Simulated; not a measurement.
# Bands by layer and vacuum level of the (100) face of CsCl-type ScCd (slab Sc3Cd2), part 2 of 2

Aim: the bands that angle-resolved photoemission would see on the (100) face of CsCl-type ScCd (slab Sc3Cd2), and the vacuum level.

DFT, PBEsol, plane-wave PAW, default files, scalar-relativistic (the session's first sound run).

So far. Step 2 (The crystal that the slab is cut from): At -2.5 GPa the cell is away from the equilibrium volume of this level: left free, it would shrink.

## Step 4: Layer-resolved bands, DOS and potential (continued)

Maxima picked by a test of local sharpness, so broad peaks and shoulders can be missing; peaks within 0.45 eV of a curve's cut are left out. Valence peaks, by row:

```
photon energy (eV)  binding energy (eV)  height (% of the maximum within 13 eV)  main shell  its share (%)
              21.2                 8.65                                     100       Cd 4d          95.73
              21.2                 3.35                                   10.35       Sc 3d           91.8
              21.2                    1                                   55.41       Sc 3d           96.3
              21.2                  0.3                                   64.47       Sc 3d          97.83
               150                28.75                                   495.7       Sc 3p          99.91
               150                 8.65                                    73.7       Cd 4d          90.13
               150                  3.4                                   18.54       Sc 3d          77.85
               150                 1.05                                   87.75       Sc 3d          93.35
               150                  0.3                                     100       Sc 3d           97.3
              1487                28.75                                   30.83       Sc 3p           99.8
              1487                 8.65                                     100       Cd 4d          99.87
              5950                28.75                                   31.14       Sc 3p          99.47
              5950                 8.65                                     100       Cd 4d          99.49
              5950                 1.25                                   4.286       Sc 4s          47.14
```

From the Fermi level. The planar mean, electrostatic potential by z:

```
z (Å)  planar mean, electrostatic potential (eV)
  0.0                                       3.15
  0.5                                       3.15
  1.0                                       3.15
  1.5                                       3.15
  2.0                                       3.15
  2.5                                       3.14
  3.0                                       3.13
  3.5                                       3.10
  4.0                                       3.01
  4.5                                       2.77
  5.0                                       2.20
  5.5                                      0.850
  6.0                                      -2.59
  6.5                                      -8.40
  7.0                                      -8.58
  7.5                                      -5.31
  8.0                                      -5.70
  8.5                                      -5.45
  9.0                                      -3.70
  9.5                                      -5.45
 10.0                                      -9.65
 10.5                                      -6.04
 11.0                                      -3.56
 11.5                                      -5.28
 12.0                                      -5.77
 12.5                                      -5.24
 13.0                                      -8.10
 13.5                                      -8.88
 14.0                                      -3.13
 14.5                                      0.609
 15.0                                       2.11
 15.5                                       2.73
 16.0                                       2.99
 16.5                                       3.09
 17.0                                       3.13
 17.5                                       3.14
 18.0                                       3.15
 18.5                                       3.15
 19.0                                       3.15
 19.5                                       3.15
```

Shapes are the site's partial DOS without matrix elements, which overweights lines from ligand s bands. Table of intensity, Sc L-alpha by emission energy less the core level's binding energy, zero at the Fermi level; read off at these points:

emission energy less the core level's binding energy (eV), intensity, Sc L-alpha (% of the unpolarised maximum) and a bar:
```
    -29.0        0.3 
    -28.0        0.2 
    -27.0        0.1 
    -26.0        0.0 
    -25.0        0.0 
    -24.0        0.0 
    -23.0        0.0 
    -22.0        0.0 
    -21.0        0.0 
    -20.0        0.0 
    -19.0        0.0 
    -18.0        0.0 
    -17.0        0.0 
    -16.0        0.0 
    -15.0        0.1 
    -14.0        0.1 
    -13.0        0.1 
    -12.0        0.1 
    -11.0        0.2 
    -10.0        0.5 
     -9.0        4.5 #
     -8.0        2.0 #
     -7.0        0.7 
     -6.0        1.4 
     -5.0        4.7 #
     -4.0       12.0 ####
     -3.0       14.9 ####
     -2.0       28.7 #########
     -1.0       84.5 #########################
     -0.3       99.5 ##############################
      0.0       75.9 #######################
      1.0        2.9 #
```

Shapes are the site's partial DOS without matrix elements, which overweights lines from ligand s bands. Emission peaks, by row:

```
      line  energy (eV)  height (%)
Sc L-alpha        -8.65       6.716
Sc L-alpha        -3.35       15.73
Sc L-alpha        -1.05       84.86
Sc L-alpha         -0.3         100
```

The spectra weight each projected shell by its atomic cross section (Dirac–Hartree–Slater) and angular factor, for linear light with the analyser at 30° from the polarisation. Broadening, on top of any smearing of the DOS itself: a Gaussian of 0.6 eV and a Lorentzian of 0.1 eV plus 0.03 times the binding energy (full widths), Fermi edge at 20 K. Each atom is damped by exp[−depth/(λ cos θ)], θ = 0° from the normal, λ from the universal curve. Curves are cut 10 eV under the photon energy, above any shell that the free atom's threshold puts out of reach, or at the lower edge of the window: 11.2 eV at 21.2 eV, 30 eV at 150 eV, 30 eV at 1486.7 eV and 30 eV at 5950 eV. A star in tables and legends marks shells that hold the states left over by the projection (3.1 % of the filled ones), a stand-in for orbitals that the files don't project on. Dipole terms alone, which is rough above 3 keV; no background, satellites or final-state effects.

Share of each shell in the spectrum's area (%), by photon energy:

```
shell  21.2 eV  150 eV  1486.7 eV  5950 eV
Sc 4s      1.5     1.2        1.0      3.6
Sc 3p      0.0    73.1       30.7     27.7
Sc 3d     54.2    18.1        0.4      0.1
Cd 5s      0.1     0.9        1.5      8.8
Cd 4d     43.6     6.6       66.3     59.3
```

Regions along c: top from 11.3 to 17.3 Å, middle from 8.7 to 11.3 Å.

States with weight above 0.08 nearest the zero at M of the zone, within the window kept, -7.1 to 1.3 eV (levels that the program groups as degenerate share a row):

```
E (eV)  weight, total  weight, top  weight, middle
 -3.08           1.00         0.23            0.53
 -2.12           1.00         0.48            0.04
 -1.64           2.00         0.62            0.76
 -1.33           2.00         0.72            0.55
 -1.23           1.00         0.34            0.31
  0.20           1.00         0.33            0.33
  1.09           1.00         0.48            0.04
  1.23           2.00         0.85            0.30
```

States with weight above 0.08 nearest the zero at Γ of the zone, within the window kept, -7.1 to 1.3 eV (levels that the program groups as degenerate share a row):

```
E (eV)  weight, total  weight, top  weight, middle
 -5.79           1.00         0.42            0.15
 -3.40           1.00         0.34            0.32
 -1.44           1.00         0.40            0.20
 -0.07           1.00         0.32            0.35
  0.01           1.00         0.49            0.01
  0.01           1.00         0.50            0.00
  0.06           1.00         0.41            0.16
  0.15           1.00         0.48            0.02
  0.16           1.00         0.03            0.95
  0.84           2.00         0.61            0.78
```

States with weight above 0.08 nearest the zero at X of the zone, within the window kept, -7.1 to 1.3 eV (levels that the program groups as degenerate share a row):

```
E (eV)  weight, total  weight, top  weight, middle
 -2.25           1.00         0.42            0.15
 -0.43           1.00         0.38            0.25
 -0.07           1.00         0.45            0.10
 -0.06           1.00         0.46            0.07
  0.15           1.00         0.14            0.72
  0.35           1.00         0.42            0.16
  0.36           1.00         0.47            0.05
  0.90           1.00         0.29            0.42
  0.96           1.00         0.24            0.52
  1.26           1.00         0.49            0.01
```

The largest force component on a free atom is 0.010 eV/Å, so the atoms are at rest for these settings too. At the Fermi level the DOS is 8.56 states/eV a cell, and on the broadened curves Sc 3d holds 85 % of the total there.

## Step 5: With spin–orbit coupling

This step: DFT, PBEsol, plane-wave PAW, default files, with spin-orbit coupling.

Spin–orbit coupling splits and shifts levels of heavy atoms, so the bands are solved again with spinors.

File input.yaml:

```yaml
crystal:
  lattice:
    - [3.52625559, 0.0, 0.0]
    - [0.0, 3.52625559, 0.0]
    - [0.0, 0.0, 20.05251118]
  atoms:
    - { symbol: Sc, position: [0.5, 0.5, 0.6640028661] }
    - { symbol: Cd, position: [1.0, 1.0, 0.5868798898] }
    - { symbol: Sc, position: [0.5, 0.5, 0.5] }
    - { symbol: Cd, position: [1.0, 1.0, 0.4131201102] }
    - { symbol: Sc, position: [0.5, 0.5, 0.3359971339] }
kpoints:
  mp_grid: { grid: [10, 10, 1] }
  band_path:
    path: [[0.5, 0.5, 0.0], [0.0, 0.0, 0.0], [0.5, 0.0, 0.0], [0.5, 0.5, 0.0]]
    npoints: 20
scf:
  occupations: { method: fermi_dirac, width: 0.05 }
  n_extra_bands: 16
hamiltonian:
  xc: pbesol
  pseudopotentials: { kind: paw_fr }
output:
  forces: true
  write_potential: true
  volumetric_format: []
  fatbands: true
magnetization:
  noncollinear: true
  spin_orbit: true
```

The run is started by

```
dft run input.yaml --threads 4 --pin off --max-ram 8192MiB --backend cpu --events-out ev --progress --plain --runs-dir out
```

Elapsed: 2.7 min, on 4 threads of Arm Neoverse V2, shared host; peak memory 2.3 GiB; 11 min of CPU time.

This step gave:

- free energy: -22706.7575 eV
- energy at zero smearing: -22706.7201 eV
- smearing term TS: 0.07472 eV
- Fermi energy: 3.750 eV
- work function, upper face: 3.153 eV
- work function, lower face: 3.153 eV

Electronic bands along the path, in eV, zero at the Fermi level; # counts the bands kept:

```
  point     #9    #10    #11    #12    #13    #14   #15   #16
      M  -1.40  -1.40  -1.27  -1.27  -1.22  -1.22  0.20  0.20
halfway  -0.51  -0.51  -0.48  -0.48  -0.40  -0.40  0.29  0.29
      Γ  -0.07  -0.07   0.01   0.01   0.01   0.01  0.06  0.06
halfway  -0.80  -0.80  -0.21  -0.21   0.04   0.04  0.19  0.19
      X  -0.43  -0.43  -0.08  -0.08  -0.06  -0.06  0.15  0.15
halfway  -0.89  -0.89  -0.53  -0.53  -0.19  -0.19  0.41  0.41
      M  -1.40  -1.40  -1.27  -1.27  -1.22  -1.22  0.20  0.20
```

The two runs compared:

```
                      quantity  this run  base run  difference
work function, upper face (eV)    3.1526    3.1498     0.00280
work function, lower face (eV)    3.1526    3.1498     0.00280
```

Of the bands kept, 4 cross the Fermi level on this path (spinor bands, one electron each).

## Step 6: A slab without images along the normal

This step: DFT, PBEsol, plane-wave PAW, default files, scalar-relativistic.

Cutting the Coulomb interaction along the normal removes the images by another route.

File input.yaml:

```yaml
crystal:
  lattice:
    - [3.52625559, 0.0, 0.0]
    - [0.0, 3.52625559, 0.0]
    - [0.0, 0.0, 20.05251118]
  atoms:
    - { symbol: Sc, position: [0.5, 0.5, 0.6640028661] }
    - { symbol: Cd, position: [1.0, 1.0, 0.5868798898] }
    - { symbol: Sc, position: [0.5, 0.5, 0.5] }
    - { symbol: Cd, position: [1.0, 1.0, 0.4131201102] }
    - { symbol: Sc, position: [0.5, 0.5, 0.3359971339] }
  periodic: [true, true, false]
kpoints:
  mp_grid: { grid: [10, 10, 1] }
scf:
  occupations: { method: fermi_dirac, width: 0.05 }
  n_extra_bands: 8
hamiltonian:
  xc: pbesol
  pseudopotentials: { kind: paw }
output:
  forces: true
  write_potential: true
  volumetric_format: []
  dos:
    projected: true
    de: 0.05
    e_range: [-30, 12]
    method: { smearing: { sigma: 0.15, scheme: gaussian } }
```

Elapsed: 8.3 s, on 4 threads; peak memory 1.1 GiB.

Numbers from this step:

```yaml
free_energy: -22701.3075 eV
energy_at_zero_smearing: -22701.2701 eV
smearing_term_ts: 0.07486 eV
fermi_energy: -3.147 eV
dos_at_the_fermi_level: 8.561 states/eV/cell
work_function_upper_face: 3.147 eV
work_function_lower_face: 3.147 eV
```

From the Fermi level. Table of planar mean, electrostatic potential by z:

```
z (Å)  planar mean, electrostatic potential (eV)
    0                                       3.15
    2                                       3.14
    4                                       3.01
    6                                      -2.59
    8                                      -5.69
   10                                      -9.65
   12                                      -5.78
   14                                      -3.13
   16                                       2.99
   18                                       3.14
   20                                       3.15
   22                                       3.15
   24                                       3.15
   26                                       3.15
   28                                       3.15
   30                                       3.15
   32                                       3.15
   34                                       3.15
   36                                       3.15
```

Side by side:

```
                               quantity  this run  base run  difference
         work function, upper face (eV)    3.1469    3.1498    -0.00290
         work function, lower face (eV)    3.1469    3.1498    -0.00290
DOS at the Fermi level (states/eV/cell)    8.5611    8.5582     0.00290
```

The work function move by 0.00 eV at most against the base run, so this change doesn't matter for them.

## Step 7: Maps in the surface zone

Analysers record intensity over the zone at fixed energy, so the same weights are taken on a square grid of wave vectors.

input.yaml: that of step 6 with these lines changed.

```diff
@@ -11,3 +11,2 @@
     - { symbol: Sc, position: [0.5, 0.5, 0.3359971339] }
-  periodic: [true, true, false]
 kpoints:
@@ -24,6 +23,18 @@
   volumetric_format: []
-  dos:
-    projected: true
-    de: 0.05
-    e_range: [-30, 12]
-    method: { smearing: { sigma: 0.15, scheme: gaussian } }
+  eigenstates:
+    kpoints:
+      - [0.3798508, 0.3798508, 0.0]
+      - [0.4573694, 0.3798508, 0.0]
+      - [-0.4651119, 0.3798508, 0.0]
+      - [-0.3875933, 0.3798508, 0.0]
+      - [-0.3100746, 0.3798508, 0.0]
+      - [-0.232556, 0.3798508, 0.0]
+      # [... 37 more points ...]
+      - [0.0, -0.0775187, 0.0]
+      - [0.0, 0.0, 0.0]
+    e_range: [-3.0, 1.5]
+    unfold:
+      supercell_matrix: [[1, 0, 0], [0, 1, 0], [0, 0, 1]]
+      layers:
+        axis: 3
+        edges: [0.136521, 0.43484, 0.43494, 0.565059, 0.565159, 0.863478]
```

It took 7.4 s on 4 threads; peak memory 0.79 GiB; 28 s of CPU time.

This step gave:

| Quantity | Value |
| --- | --- |
| free energy | -22701.3076 eV |
| smearing term TS | 0.07485 eV |
| Fermi energy | 3.752 eV |
| work function, upper face | 3.150 eV |
| work function, lower face | 3.150 eV |

A(k, E = +0.00 eV), top over kx and ky. Zero: Fermi level; centre [0, 0, 0]; axes [1, 0, 0], [0, 1, 0].

Values in eV⁻¹, 12 rows by 16 columns, each cell a mean:
```
0.21 0.21 0.21 0.22 0.37 0.74 1.05 1.44 1.44 1.05 0.74 0.37 0.22 0.21 0.21 0.21
0.20 0.25 0.25 0.20 0.37 0.81 1.36 2.25 2.25 1.36 0.81 0.37 0.20 0.25 0.25 0.20
0.22 0.21 0.21 0.23 0.38 0.73 1.03 1.31 1.31 1.03 0.73 0.38 0.23 0.21 0.21 0.22
0.44 0.46 0.46 0.44 0.50 0.85 1.36 1.48 1.48 1.36 0.85 0.50 0.44 0.46 0.46 0.44
0.84 0.94 0.94 0.86 1.09 2.00 3.24 3.44 3.44 3.24 2.00 1.09 0.86 0.94 0.94 0.84
1.18 2.08 2.06 1.15 1.35 2.50 4.41 5.24 5.24 4.41 2.50 1.35 1.15 2.06 2.08 1.18
1.18 2.08 2.06 1.15 1.35 2.50 4.41 5.24 5.24 4.41 2.50 1.35 1.15 2.06 2.08 1.18
0.84 0.94 0.94 0.86 1.09 2.00 3.24 3.44 3.44 3.24 2.00 1.09 0.86 0.94 0.94 0.84
0.44 0.46 0.46 0.44 0.50 0.85 1.36 1.48 1.48 1.36 0.85 0.50 0.44 0.46 0.46 0.44
0.22 0.21 0.21 0.23 0.38 0.73 1.03 1.31 1.31 1.03 0.73 0.38 0.23 0.21 0.21 0.22
0.20 0.25 0.25 0.20 0.37 0.81 1.36 2.25 2.25 1.36 0.81 0.37 0.20 0.25 0.25 0.20
0.21 0.21 0.21 0.22 0.37 0.74 1.05 1.44 1.44 1.05 0.74 0.37 0.22 0.21 0.21 0.21
```
Columns: kx (Å⁻¹) from -1.10 to 1.10; rows upwards: ky (Å⁻¹) from -1.10 to 1.10.

A(k, E = -0.50 eV), top over kx and ky. Zero: Fermi level; centre [0, 0, 0]; axes [1, 0, 0], [0, 1, 0].

Ten even steps from '_' (0.12 eV⁻¹) to '@' (1.64 eV⁻¹):
```
________++%%::......::%%++________
________##%%::::--::::%%##________
________##%%::==++==::%%##________
________++%%::......::%%++________
++####++%%@@++::::::++@@%%++####++
%%%%%%%%@@%%##--::--##%%@@%%%%%%%%
::::::::++##..........##++::::::::
..::==..::--..__..__..--::..==::..
..--++..::::..........::::..++--..
..::==..::--..__..__..--::..==::..
::::::::++##..........##++::::::::
%%%%%%%%@@%%##--::--##%%@@%%%%%%%%
++####++%%@@++::::::++@@%%++####++
________++%%::......::%%++________
________##%%::==++==::%%##________
________##%%::::--::::%%##________
________++%%::......::%%++________
```
Columns: kx (Å⁻¹) from -1.10 to 1.10; rows upwards: ky (Å⁻¹) from -1.10 to 1.10.

In the map at +0.00 eV the intensity peaks 0.00 Å⁻¹ from the map's centre (the map runs past the first zone), and 24 % of the points pass 30 % of that peak; the grid step of 0.14 Å⁻¹ is coarse against sharp contours.

## Step 8: Spin texture

This step: DFT, PBEsol, plane-wave PAW, default files, with spin-orbit coupling.

Spinor states on a small grid round the zone centre. With an inversion centre and no moments every level is a pair of opposite spins, so no net spin is expected.

File input.yaml:

```yaml
crystal:
  lattice:
    - [3.52625559, 0.0, 0.0]
    - [0.0, 3.52625559, 0.0]
    - [0.0, 0.0, 20.05251118]
  atoms:
    - { symbol: Sc, position: [0.5, 0.5, 0.6640028661] }
    - { symbol: Cd, position: [1.0, 1.0, 0.5868798898] }
    - { symbol: Sc, position: [0.5, 0.5, 0.5] }
    - { symbol: Cd, position: [1.0, 1.0, 0.4131201102] }
    - { symbol: Sc, position: [0.5, 0.5, 0.3359971339] }
kpoints:
  mp_grid: { grid: [10, 10, 1] }
  band_path:
    path:
      - [-0.0841832, -0.0841832, 0.0]
      - [-0.0631374, -0.0841832, 0.0]
      - [-0.0420916, -0.0841832, 0.0]
      - [-0.0210458, -0.0841832, 0.0]
      - [0.0, -0.0841832, 0.0]
      - [0.0210458, -0.0841832, 0.0]
      # [... 73 more points ...]
      - [0.0631374, 0.0841832, 0.0]
      - [0.0841832, 0.0841832, 0.0]
    npoints: 1
scf:
  occupations: { method: fermi_dirac, width: 0.05 }
  n_extra_bands: 16
hamiltonian:
  xc: pbesol
  pseudopotentials: { kind: paw_fr }
output:
  forces: true
  write_potential: true
  volumetric_format: []
  fatbands: true
magnetization:
  noncollinear: true
  spin_orbit: true
```

The job ended after 3.3 min (4 threads; peak memory 2.5 GiB; 13 min of CPU time).

Numbers from this step:

| Quantity | Value |
| --- | --- |
| free energy | -22706.7575 eV |
| energy at zero smearing | -22706.7201 eV |
| smearing term TS | 0.07472 eV |
| Fermi energy | 3.750 eV |
| work function, upper face | 3.153 eV |
| work function, lower face | 3.153 eV |

The spin that the program lists for each member of a degenerate pair is arbitrary, and the pair's sum vanishes, so no texture is drawn.

## Step 9: Results

```
work function                                                                 : 3.15 eV
states held at the top                                                        : 0.01 eV at Γ (49 % on each face); 0.01 eV at Γ (50 % on each face); 0.15 eV at Γ (48 % on each face); 0.36 eV at X (47 % on each face)
Sc 3d centre of the filled part above −10 eV, from the plotted curve, layer 1 : -1.39 eV
Sc 3d centre of the filled part above −10 eV, from the plotted curve, layer 3 : -1.79 eV
```

What this shows: The Fermi level of the (100) face of CsCl-type ScCd (slab Sc3Cd2) lies 3.15 eV below the vacuum. 7 levels of weight over 0.3 between −3.0 and 1.3 eV at the labelled points keep to the outer layers (over 36 % in the top region, under 6 % in the middle), as surface states do (in so thin a slab a quantum-well level with a node in the middle can look the same); of these the nearest to the zero is at 0.01 eV (Γ). At 21.2 eV the valence spectrum has its highest listed peaks within 10.8 eV at 0.3 eV (Sc 3d), 1.0 eV (Sc 3d) and 8.7 eV (Cd 4d). At 1486.7 eV the valence spectrum has its highest listed peak within 13 eV at 8.7 eV (Cd 4d). The shell named is the one with most of the intensity, cross sections included, not always the one with most states there. With spin-orbit coupling on, the work function stays within 0.02 eV. With Coulomb interaction cut along the normal, the work function stays within 0.02 eV. The structure comes from a computed Materials Project entry, not from a measurement. Semilocal functionals put filled localised shells such as Cd 4d too near the top of the filled states. Small or evenly spaced maxima in the DOS and spectra can be ripples of the k-mesh or the slab's few quantum-well levels. The slab's own atoms span 6.6 Å, so bulk bands appear as a few quantum-well levels, and states of the two faces can mix.

[Logs are printed without paths, hosts, clocks, repeated set-up lines and the standing remarks that a program may print on its own settings, such as how far it seeks lower states.]

[Hosts, paths, dates, database ids (printed as entryN), source tags and the programs' standing remarks are cut or masked in the printed files.]

[Maps of the electrostatic potential energy from the program leave out the sawtooth potential of an applied field or a dipole correction, so their vacuum need not be flat; work functions include it.]
